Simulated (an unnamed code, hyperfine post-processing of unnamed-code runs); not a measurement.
# Reading the 23Na spectrum of NaMnF4

Calculated values: DFT, PBEsol+U, plane-wave PAW, default files (PAW set soft_2), collinear spin, scalar-relativistic (unnamed code), contact and point-dipole shifts scaled to 340 K with Θ = 0 K (a pure Curie law); spin-only moments, above the ordering temperature.

```xyz
12
Lattice="5.7360 0.0000 0.0000 0.0000 4.8920 0.0000 -1.7829 0.0000 5.4645" Properties=species:S:1:pos:R:3 pbc="T T T"
Mn    0.0000    0.0000    0.0000
Mn   -0.8915    2.4460    2.7322
Na    1.9765    0.0000    2.7322
Na    2.8680    2.4460    0.0000
F     1.5420    4.1289    0.6240
F     3.3026    1.6829    2.1082
F     2.4111    0.7631    4.8405
F     0.6505    3.2091    3.3563
F     4.7163    3.5950    0.8943
F     0.1283    1.1490    1.8380
F    -0.7632    1.2970    4.5702
F     3.8248    3.7430    3.6265
```

23Na MAS at 11.7 T (131.8 MHz), 20 kHz, 340 K; contact and dipolar shift alone, no orbital or quadrupolar part; lines under 1.5 % of the strongest are left out. Lines of the NMR spectrum (strongest = 100):

```
position (ppm)  intensity
         -89.8        2.3
          61.9        9.1
         213.6         42
         365.3        100
         517.0         79
         668.7         51
         820.4         14
         972.1         37
        1123.8         42
        1275.5         12
        1427.2         34
        1578.9         29
        1730.6         24
        1882.2         13
        2033.9        5.5
        2185.6        1.9
```

**Question.** Which lines are isotropic ones rather than spinning sidebands, and which Na atoms give them?

Sidebands are spaced by 152 ppm (the spinning rate over the resonance of 131.8 MHz). An isotropic line need not be the tallest: it is the area-weighted centre of its own family of sidebands, and the one that stays put when the rate is changed. Isotropic shifts: 820 ppm for atom 3 and the 1 atom equivalent to it (6 Mn through links of 96° (2), 110° (2), 126° (2) and 136° (2)), reduced anisotropy 1175 ppm.

Measured cost: 15 s on 4 threads of Arm Neoverse V2, shared host (unnamed code, SCF and fields at the nuclei, PBEsol+U, spin-polarised, NaMnF4, 12 atoms, k-mesh 4×4×4, cutoff 420 eV).

[Logs are printed without paths, hosts, clocks, repeated set-up lines and the standing remarks that a program may print on its own settings, such as how far it seeks lower states.]

[Hosts, paths, dates, database ids (printed as entryN), source tags and the programs' standing remarks are cut or masked in the printed files.]
